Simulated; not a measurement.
# Charge state +1 of N_Si in Si (Fd-3m)

One charge state (+1) of a substitutional impurity in Si (Fd-3m), run in a cell of 64 host atoms with 1 Si taken out and 1 N put in.

Main program and level: unnamed code; plane-wave PAW DFT, PBE; relaxation and single points of a defect supercell at fixed charge in a uniform background.

## 1. The structure

The cell holds 64 atoms: 63 Si and 1 N. Cell: a = 10.939 Å, b = 10.939 Å, c = 10.939 Å, α = 90.0°, β = 90.0°, γ = 90.0°. It derives from Si (space group Fd-3m). Nearest the centre at fractional (0.500, 0.500, 0.500): N57 at 0.00 Å, Si23 at 2.37 Å, Si38 at 2.37 Å, Si16 at 2.37 Å, Si61 at 2.37 Å, Si60 at 3.87 Å, Si19 at 3.87 Å, Si12 at 3.87 Å. The cell carries charge +1.

Coordinates:

```xyz
64
Lattice="10.9391 0.0000 0.0000 0.0000 10.9391 0.0000 0.0000 0.0000 10.9391" Properties=species:S:1:pos:R:3 pbc="T T T"
Si    0.0000    0.0000    0.0000
Si    0.0000    2.7348    2.7348
Si    2.7348    0.0000    2.7348
Si    2.7348    2.7348    0.0000
Si    1.3674    1.3674    1.3674
Si    1.3674    4.1022    4.1022
Si    4.1022    1.3674    4.1022
Si    4.1022    4.1022    1.3674
Si    0.0000    0.0000    5.4695
Si    0.0000    2.7348    8.2043
Si    2.7348    0.0000    8.2043
Si    2.7348    2.7348    5.4695
Si    1.3674    1.3674    6.8369
Si    1.3674    4.1022    9.5717
Si    4.1022    1.3674    9.5717
Si    4.1022    4.1022    6.8369
Si    0.0000    5.4695    0.0000
Si    0.0000    8.2043    2.7348
Si    2.7348    5.4695    2.7348
Si    2.7348    8.2043    0.0000
Si    1.3674    6.8369    1.3674
Si    1.3674    9.5717    4.1022
Si    4.1022    6.8369    4.1022
Si    4.1022    9.5717    1.3674
Si    0.0000    5.4695    5.4695
Si    0.0000    8.2043    8.2043
Si    2.7348    5.4695    8.2043
Si    2.7348    8.2043    5.4695
Si    1.3674    6.8369    6.8369
Si    1.3674    9.5717    9.5717
Si    4.1022    6.8369    9.5717
Si    4.1022    9.5717    6.8369
Si    5.4695    0.0000    0.0000
Si    5.4695    2.7348    2.7348
Si    8.2043    0.0000    2.7348
Si    8.2043    2.7348    0.0000
Si    6.8369    1.3674    1.3674
Si    6.8369    4.1022    4.1022
Si    9.5717    1.3674    4.1022
Si    9.5717    4.1022    1.3674
Si    5.4695    0.0000    5.4695
Si    5.4695    2.7348    8.2043
Si    8.2043    0.0000    8.2043
Si    8.2043    2.7348    5.4695
Si    6.8369    1.3674    6.8369
Si    6.8369    4.1022    9.5717
Si    9.5717    1.3674    9.5717
Si    9.5717    4.1022    6.8369
Si    5.4695    5.4695    0.0000
Si    5.4695    8.2043    2.7348
Si    8.2043    5.4695    2.7348
Si    8.2043    8.2043    0.0000
Si    6.8369    6.8369    1.3674
Si    6.8369    9.5717    4.1022
Si    9.5717    6.8369    4.1022
Si    9.5717    9.5717    1.3674
N     5.4695    5.4695    5.4695
Si    5.4695    8.2043    8.2043
Si    8.2043    5.4695    8.2043
Si    8.2043    8.2043    5.4695
Si    6.8369    6.8369    6.8369
Si    6.8369    9.5717    9.5717
Si    9.5717    6.8369    9.5717
Si    9.5717    9.5717    6.8369
```

Known beforehand: the electronic dielectric constant, 12.98, and the static one, 12.98, from a response run on this crystal (DFPT, PBE) at that run's own cell.

The cell's shortest repeat is 10.9 Å.

## 2. Geometry, PBE

Each atom starts 0.03 Å or so off its site in a random direction: a symmetric start keeps its symmetry, and would miss off-centre moves and Jahn–Teller distortions. Forces are taken at the zone centre alone. The cell holds 1 electron fewer than the neutral one, with a uniform background that keeps it neutral on the whole.

The input, qp1.relax_smeared/input.yaml:

```yaml
crystal:
  lattice:
    - [5.46954298, 0.0, 0.0]
    - [0.0, 5.46954298, 0.0]
    - [0.0, 0.0, 5.46954298]
  atoms:
    - { symbol: Si, position: [0.0, 0.0, 0.0] }
    - { symbol: Si, position: [0.0, 0.5, 0.5] }
    - { symbol: Si, position: [0.5, 0.0, 0.5] }
    - { symbol: Si, position: [0.5, 0.5, 0.0] }
    - { symbol: Si, position: [0.25, 0.25, 0.25] }
    - { symbol: Si, position: [0.25, 0.75, 0.75] }
    - { symbol: Si, position: [0.75, 0.25, 0.75] }
    - { symbol: Si, position: [0.75, 0.75, 0.25] }
  supercell: [2, 2, 2]
  defects: [{ substitution: { at: 56, symbol: "N" } }]
total_charge: 1
basis:
  ecutwfc: 420
  xc_grid: 2
hamiltonian:
  xc: pbe
  pseudopotentials: { kind: paw, paw: { folder: soft_1 } }
kpoints:
  mp_grid: { grid: [1, 1, 1] }
scf:
  occupations: { method: fermi_dirac, width: 0.01 }
  max_iter: 100
output:
  forces: true
  charged_corrections: { epsilon: 12.98, static_epsilon: 12.98 }
relax:
  f_tol: 0.008
  max_steps: 80
  random_displacement: { amplitude: 0.03, seed: 5 }
checkpoint:
  write: "../qp1.relax_smeared.run"
  compress: false
  write_wavefunctions: true
  write_every: 100000
```

Command:

```bash
> dft run input.yaml --threads 4 --pin off --max-ram 7536MiB --backend cpu --events-out ev --progress --plain --runs-dir out
```

Numbers of over 12 decimals in the logs are rounded to 6 here.

The log of the run:

```text
[... repeated set-up lines and file paths are left out, and long positions are rounded to six places ...]
Engine: dft, aarch64-unknown-linux-gnu
Pseudopotentials: kind: paw
Pseudopotential: Si, paw, valence charge 4, recommended cutoff 420 eV (normal), soft_1/Si.paw
Pseudopotential: N, paw, valence charge 5, recommended cutoff 420 eV (normal), soft_1/N.paw
Functional definition: PBE
  parameter kappa = 0.804
  parameter beta = 0.066725
  exchange = pbe_x(kappa = kappa, mu = beta*pi^2/3)
  correlation = pbe_c(beta = beta)
Crystal: 64 atoms, lattice volume = 1309.010 Å³
Basis set: ecut = 420 eV, 25677 PW (Γ), exchange–correlation on 150×150×150 points (8 copies of the dense FFT grid, shifted against one another)
Bands: 192, of which v1, the nominal top of the filled ones, is band 128 counted from 1 (127 counted from 0)
Symmetry: 1 space group operations
k-points: 1
Non-local potential: Si, projectors of the file, l = 0: 2, l = 1: 2, l = 2: 1
Non-local potential: N, projectors of the file, l = 0: 2, l = 1: 2, l = 2: 1
PAW form: soft (Blöchl's): semilocal exchange-correlation on the pseudo side does not see the compensation charge
PAW one-centre angular grid: Si, 110 points (default); XC on 64 Gauss nodes
PAW one-centre angular grid: N, 110 points (default); XC on 64 Gauss nodes
Initial density: superposition of atomic densities (chi_scale 0.1, normalization cell, long waves kept (reshape's long-wave potential 0.41 eV rms))
Initial wavefunctions: pseudopotential atomic-orbital guess
Functional: x = pbe(κ = 0.804, μ = 0.219515), c = pbe(β = 0.066725)
SCF iter   1: F=—  HF=-40447.142450 eV  |F-HF|=—  |Δ(HF+E_count)|=         —  Δρ=5.32e-2  dr2=5.83e1  ethr=3.10e-3  ⟨swp⟩=7.0  Hψ=1010  notcnv=0  defer=27
preconditioner: auto → Resta (q_TF=auto, 2.079 Å⁻¹)  ε∞=5.2  [insulator: Δε(μ)=0.332 eV  Ē_g=7.967 eV  σ=0.010 eV  W_gap=1.00  n_scr=202 (ndim 8)  ℏωp=16.4 eV  f_vac=0.000  D(μ)=0.00/eV (n_scr^D=0)  ε∞_Penn≈5.2]
SCF iter   2: F=—  HF=-40439.476563 eV  |F-HF|=—  |Δ(HF+E_count)|=    7.67e0  Δρ=2.90e-2  dr2=1.54e1  ethr=3.10e-3  ⟨swp⟩=4.0  Hψ=389  notcnv=0  defer=57
SCF iter   3: F=—  HF=-40436.627795 eV  |F-HF|=—  |Δ(HF+E_count)|=    2.85e0  Δρ=4.54e-3  dr2=1.30e0  ethr=3.10e-3  ⟨swp⟩=3.0  Hψ=302  notcnv=0  defer=57
SCF iter   4: F=—  HF=-40436.632094 eV  |F-HF|=—  |Δ(HF+E_count)|=   4.30e-3  Δρ=3.65e-3  dr2=8.55e-1  ethr=5.08e-4  ⟨swp⟩=3.0  Hψ=253  notcnv=0  defer=57
SCF iter   5: F=—  HF=-40436.576420 eV  |F-HF|=—  |Δ(HF+E_count)|=   5.57e-2  Δρ=1.34e-3  dr2=5.23e-2  ethr=3.34e-4  ⟨swp⟩=2.0  Hψ=142  notcnv=0  defer=57
SCF iter   6: F=—  HF=-40436.600587 eV  |F-HF|=—  |Δ(HF+E_count)|=   2.42e-2  Δρ=1.51e-3  dr2=1.55e-1  ethr=2.04e-5  ⟨swp⟩=3.0  Hψ=272  notcnv=0  defer=57
SCF iter   7: F=—  HF=-40436.593724 eV  |F-HF|=—  |Δ(HF+E_count)|=   6.86e-3  Δρ=3.81e-4  dr2=1.01e-2  ethr=2.04e-5  ⟨swp⟩=2.0  Hψ=136  notcnv=0  defer=57
SCF iter   8: F=—  HF=-40436.593463 eV  |F-HF|=—  |Δ(HF+E_count)|=   2.62e-4  Δρ=4.07e-5  dr2=4.52e-5  ethr=3.93e-6  ⟨swp⟩=1.0  Hψ=135  notcnv=0  defer=57
SCF iter   9: F=—  HF=-40436.592900 eV  |F-HF|=—  |Δ(HF+E_count)|=   5.63e-4  Δρ=2.53e-5  dr2=1.33e-5  ethr=1.77e-8  ⟨swp⟩=3.0  Hψ=345  notcnv=0  defer=57
SCF iter  10: F=—  HF=-40436.592899 eV  |F-HF|=—  |Δ(HF+E_count)|=   1.06e-6  Δρ=1.10e-5  dr2=7.70e-6  ethr=5.20e-9  ⟨swp⟩=2.0  Hψ=264  notcnv=0  defer=57
SCF iter  11: F=—  HF=-40436.592899 eV  |F-HF|=—  |Δ(HF+E_count)|=   1.28e-7  Δρ=8.07e-6  dr2=3.61e-6  ethr=3.01e-9  ⟨swp⟩=2.0  Hψ=136  notcnv=0  defer=57
SCF iter  12: F=-40436.592898 eV  HF=-40436.592899 eV  |F-HF|=1.05e-6  |Δ(HF+E_count)|=   8.30e-8  Δρ=4.96e-6  dr2=1.32e-6  ethr=6.25e-10  ⟨swp⟩=3.0  Hψ=479  notcnv=0
SCF 1 converged in 12 iterations: F = -40436.592898 eV  dr2 = 1.32e-6
  greatest PAW one-centre occupation: 0.815 electrons in one spin orbital (limit 2), on the N atom at site 56 (counted from 0), in its partial waves of l = 0
relax step   1: F+E_penalty+E_count = -40436.59289758 eV  Δ(F+E_penalty+E_count) = +0.000e0 eV  max|allowed force component| = 1.257e0 eV/Å  Δτ_max = 0.0000 Å  (12 SCF iters, dr2 threshold 1.60e-6 eV, accepted)
[... the SCF cycles and remarks between the steps are left out from here to the last step ...]
relax step   2: F+E_penalty+E_count = -40437.95415309 eV  Δ(F+E_penalty+E_count) = -1.361e0 eV  max|allowed force component| = 5.894e-1 eV/Å  Δτ_max = 0.1966 Å  (7 SCF iters, dr2 threshold 9.87e-5 eV, accepted)
relax step   3: F+E_penalty+E_count = -40437.95762288 eV  Δ(F+E_penalty+E_count) = -3.470e-3 eV  max|allowed force component| = 5.854e-1 eV/Å  Δτ_max = 0.0015 Å  (6 SCF iters, dr2 threshold 2.17e-5 eV, accepted)
relax step   4: F+E_penalty+E_count = -40438.18070056 eV  Δ(F+E_penalty+E_count) = -2.231e-1 eV  max|allowed force component| = 5.327e-1 eV/Å  Δτ_max = 0.1949 Å  (7 SCF iters, dr2 threshold 7.54e-5 eV, accepted)
relax step   5: F+E_penalty+E_count = -40438.22485065 eV  Δ(F+E_penalty+E_count) = -4.415e-2 eV  max|allowed force component| = 7.856e-2 eV/Å  Δτ_max = 0.0679 Å  (6 SCF iters, dr2 threshold 1.00e-4 eV, accepted)
relax step   6: F+E_penalty+E_count = -40438.14864408 eV  Δ(F+E_penalty+E_count) = +7.621e-2 eV  max|allowed force component| = 2.781e-1 eV/Å  Δτ_max = 0.1128 Å  (7 SCF iters, dr2 threshold 3.86e-7 eV, rejected (line search))
relax step   7: F+E_penalty+E_count = -40438.23622473 eV  Δ(F+E_penalty+E_count) = -1.137e-2 eV  max|allowed force component| = 5.662e-2 eV/Å  Δτ_max = 0.0306 Å  (8 SCF iters, accepted)
relax step   8: F+E_penalty+E_count = -40438.17025299 eV  Δ(F+E_penalty+E_count) = +6.597e-2 eV  max|allowed force component| = 2.556e-1 eV/Å  Δτ_max = 0.0977 Å  (7 SCF iters, dr2 threshold 2.00e-7 eV, rejected (line search))
relax step   9: F+E_penalty+E_count = -40438.24562342 eV  Δ(F+E_penalty+E_count) = -9.399e-3 eV  max|allowed force component| = 7.332e-2 eV/Å  Δτ_max = 0.0128 Å  (9 SCF iters, accepted)
relax step  10: F+E_penalty+E_count = -40438.19659942 eV  Δ(F+E_penalty+E_count) = +4.902e-2 eV  max|allowed force component| = 1.808e-1 eV/Å  Δτ_max = 0.0493 Å  (6 SCF iters, dr2 threshold 2.79e-6 eV, rejected (line search))
relax step  11: F+E_penalty+E_count = -40438.24823488 eV  Δ(F+E_penalty+E_count) = -2.611e-3 eV  max|allowed force component| = 7.092e-2 eV/Å  Δτ_max = 0.0247 Å  (7 SCF iters, accepted)
relax step  12: F+E_penalty+E_count = -40438.25366590 eV  Δ(F+E_penalty+E_count) = -5.431e-3 eV  max|allowed force component| = 3.685e-2 eV/Å  Δτ_max = 0.0141 Å  (6 SCF iters, dr2 threshold 4.71e-6 eV, accepted)
relax step  13: F+E_penalty+E_count = -40438.25455156 eV  Δ(F+E_penalty+E_count) = -8.857e-4 eV  max|allowed force component| = 1.511e-2 eV/Å  Δτ_max = 0.0042 Å  (6 SCF iters, dr2 threshold 3.67e-7 eV, accepted)
relax step  14: F+E_penalty+E_count = -40438.25516144 eV  Δ(F+E_penalty+E_count) = -6.099e-4 eV  max|allowed force component| = 8.981e-3 eV/Å  Δτ_max = 0.0080 Å  (6 SCF iters, accepted)
SCF iter   1: F=—  HF=-40438.255736 eV  |F-HF|=—  |Δ(HF+E_count)|=         —  Δρ=1.39e-4  dr2=3.65e-4  ethr=5.26e-6  ⟨swp⟩=5.0  Hψ=390  notcnv=0  defer=57
SCF iter   2: F=—  HF=-40438.255712 eV  |F-HF|=—  |Δ(HF+E_count)|=   2.38e-5  Δρ=6.60e-5  dr2=5.10e-5  ethr=1.43e-7  ⟨swp⟩=1.0  Hψ=221  notcnv=0  defer=57
SCF iter   3: F=—  HF=-40438.255245 eV  |F-HF|=—  |Δ(HF+E_count)|=   4.68e-4  Δρ=2.88e-5  dr2=9.46e-6  ethr=1.99e-8  ⟨swp⟩=2.0  Hψ=237  notcnv=0  defer=57
SCF iter   4: F=—  HF=-40438.255244 eV  |F-HF|=—  |Δ(HF+E_count)|=   4.80e-7  Δρ=3.60e-6  dr2=1.76e-7  ethr=3.70e-9  ⟨swp⟩=2.0  Hψ=204  notcnv=0  defer=57
iter 5 did not close the SCF: its close was put off for the readings that it lacked (scf_convergence_deferred on its scf_iter line)
SCF iter   5: F=-40438.255244 eV  HF=-40438.255244 eV  |F-HF|=4.51e-9  |Δ(HF+E_count)|=   5.21e-8  Δρ=8.44e-7  dr2=1.17e-8  ethr=6.86e-11  ⟨swp⟩=2.0  Hψ=263  notcnv=0  defer=57
SCF iter   6: F=-40438.255244 eV  HF=-40438.255244 eV  |F-HF|=2.91e-10  |Δ(HF+E_count)|=   7.55e-9  Δρ=1.68e-7  dr2=7.01e-10  ethr=4.55e-12  ⟨swp⟩=1.0  Hψ=460  notcnv=0
SCF 15 converged in 6 iterations: F = -40438.255244 eV  dr2 = 7.01e-10
relax step  15: F+E_penalty+E_count = -40438.25524424 eV  Δ(F+E_penalty+E_count) = -8.279e-5 eV  max|allowed force component| = 7.363e-3 eV/Å  Δτ_max = 0.0046 Å  (6 SCF iters, accepted)
NSCF: frozen V_eff on 1 k-points
the band table was solved once a step of the walk had ended and its energy, with any forces and stress, was formed, with the checks that follow a solve (1159 applications of the Hamiltonian). They found nothing against the state; [...]
SCF converged after 6 iterations
Free energy (F): -40438.255244 eV
Harris-Foulkes:  -40438.255244 eV  (|F-HF|=2.91e-10)
Internal energy: -40438.248569 eV  (E = F + TS)
E sigma→0 (E₀):  -40438.251907 eV
Entropy (-TS):   -0.006675 eV (-0.104 meV/atom)
Fermi energy:    5.990111 eV
--- Per-component energies (eV) ---
  E_band       = 232.885099
  E_kinetic    = 2651.438840
  E_local      = -1946.052985  (includes V_loc(G=0)·N_el)
  E_nonlocal   = 1452.236321
  E_hartree    = 619.902776
  E_xc         = -3586.219076
  E_vxc        = -3044.923815  (∫ρ·V_xc dr)
  E_paw        = -32355.084599  (= ΣΔE_a)
  E_vpaw       = -119.621924  (= ΣTr[D̂ρ^β])
  E_aug_tail   = 0.003109  (compensation charges beyond the density's cutoff)
  E_ewald      = -7274.472955
  E_smearing   = -0.006675  (= −TS)
  E_closure    = 0.000000  (closes the sum)
  E_deformation_potential = 12.181389  (in the stress; not in F)
  Σ components = -40438.255244   (vs F -40438.255244, Δ=0.00e0)
--- Forces (eV/Å), atoms counted from 1 ---
  atom   1  Si     0.00087475    -0.00216951    -0.00061210
  atom   2  Si     0.00125057    -0.00094800     0.00138434
  [... 9 atoms left out ...]
  atom  12  Si     0.00057047    -0.00117013     0.00124642
  [... 3 atoms left out ...]
  atom  16  Si     0.00383296     0.00402247    -0.00063152
  [... 2 atoms left out ...]
  atom  19  Si     0.00236410     0.00182099     0.00046727
  [... 3 atoms left out ...]
  atom  23  Si     0.00630428    -0.00184518     0.00412673
  [... 4 atoms left out ...]
  atom  28  Si     0.00157602    -0.00144561     0.00110225
  [... 9 atoms left out ...]
  atom  38  Si    -0.00434741     0.00736314     0.00406622
  [... 3 atoms left out ...]
  atom  42  Si     0.00105831    -0.00248598     0.00133660
  [... 1 atom left out ...]
  atom  44  Si     0.00046411     0.00040697     0.00092523
  [... 12 atoms left out ...]
  atom  57  N     -0.00639522    -0.00384717    -0.00084741
  [... 3 atoms left out ...]
  atom  61  Si    -0.00313582    -0.00183007    -0.00341586
  [... 3 atoms left out ...]
  max |Σ_I F_I| component: 2.02e-6 eV/Å
--- Charged-cell corrections in eV (Makov–Payne, q = +1.000 e, ε = 12.980) ---
  F (periodic)     = -40438.255244  (uncorrected; the corrections below are reported, never added to it)
  E_corr1          = +0.143870  (monopole, q²α_M/2εL)
  F Makov-Payne    = -40438.111374  (F + E_corr1; no measured alignment; for a localised charge, not one spread in a band: unchecked)
  no potential alignment in this run, which stands beside a crystal: run the host's input off dft write-host-input, and read the two finished runs by dft place-levels (neither reads a slab, a wire or a sheet, whose cell leaves a vacuum)
--- Band table (eV) ---
  k-point 0: bands = ["-9.7846", "-5.7201", "-4.7579", "-4.7578", [... 184 left out ...] "10.4940", "10.4955", "10.6541", "10.6543"]
--- Relaxed structure (15 steps of the walk, 12 accepted, 0 SCFs on fresh bases) ---
  F+E_penalty+E_count = -40438.25524424 eV   max|allowed force component| = 7.363e-3 eV/Å
  atoms:
    - { symbol: Si, position: [0.000442, 0.000382, -0.000614] }
    - { symbol: Si, position: [-0.000254, 0.251034, 0.248759] }
    [... 9 atoms left out ...]
    - { symbol: Si, position: [0.258431, 0.258378, 0.499929] }
    [... 3 atoms left out ...]
    - { symbol: Si, position: [0.393189, 0.393133, 0.606570] }
    [... 2 atoms left out ...]
    - { symbol: Si, position: [0.256481, 0.500309, 0.256189] }
    [... 3 atoms left out ...]
    - { symbol: Si, position: [0.390951, 0.607945, 0.391788] }
    [... 4 atoms left out ...]
    - { symbol: Si, position: [0.256473, 0.743568, 0.499386] }
    [... 9 atoms left out ...]
    - { symbol: Si, position: [0.608091, 0.390845, 0.391760] }
    [... 3 atoms left out ...]
    - { symbol: Si, position: [0.499846, 0.258413, 0.741332] }
    [... 1 atom left out ...]
    - { symbol: Si, position: [0.743659, 0.256390, 0.499384] }
    [... 12 atoms left out ...]
    - { symbol: N, position: [0.503283, 0.503133, 0.496663] }
    [... 3 atoms left out ...]
    - { symbol: Si, position: [0.608086, 0.607979, 0.608864] }
    [... 3 atoms left out ...]
```

Wall time 59 s (4 threads of Arm Neoverse V2, shared host); peak memory 1.1 GiB; 3.7 min of CPU time.

Step by step:

```tsv
step	energy less that of the first step (eV)	largest force component (eV/Å)
1	0.0000	1.2566
2	-1.3613	0.5894
3	-1.3647	0.5854
4	-1.5878	0.5327
5	-1.6320	0.0786
6	-1.5557	0.2781
7	-1.6433	0.0566
8	-1.5774	0.2556
9	-1.6527	0.0733
10	-1.6037	0.1808
11	-1.6553	0.0709
12	-1.6608	0.0369
13	-1.6617	0.0151
14	-1.6623	0.0090
15	-1.6623	0.0074
```

Relaxation steps 6, 8, 10 were tried and not accepted.

The atoms that moved most (Å, from the sites as typed, ahead of the random displacement, the mean shift of all atoms taken out):

```tsv
atom	dx	dy	dz	length
Si16	0.198	0.198	-0.199	0.343
Si23	0.173	-0.187	0.187	0.316
Si61	-0.186	-0.186	-0.173	0.315
Si38	-0.186	0.173	0.186	0.315
Si42	-0.003	0.092	-0.092	0.130
Si27	0.091	-0.003	-0.092	0.129
Si12	0.091	0.091	0.002	0.129
Si34	0.003	0.070	0.071	0.100
```

The largest force component ends at 0.0074 eV/Å, within the tolerance of 0.008 eV/Å. The energy fell by 1.66 eV, counted from the randomly displaced start.

Neighbours of N57 at the end:

```tsv
atom	distance (Å)
Si61	2.034
Si38	2.035
Si23	2.035
Si16	2.084
Si60	3.735
Si51	3.735
Si50	3.736
Si59	3.768
Si58	3.768
Si44	3.768
Si34	3.769
Si28	3.769
Si19	3.770
Si42	3.786
Si27	3.787
Si12	3.787
```

[end of part 1 of 2]

[Logs are printed without paths, hosts, clocks, repeated set-up lines and the standing remarks that a program may print on its own settings, such as how far it seeks lower states.]

[Hosts, paths, dates, database ids (printed as entryN), source tags and the programs' standing remarks are cut or masked in the printed files.]

[A defect's name tells the site on which it was built; relaxed atoms can leave that site.]

[For some hosts the program warned that the k-mesh of the response run may be too coarse for force constants and the static dielectric constant; such warnings are not shown here.]
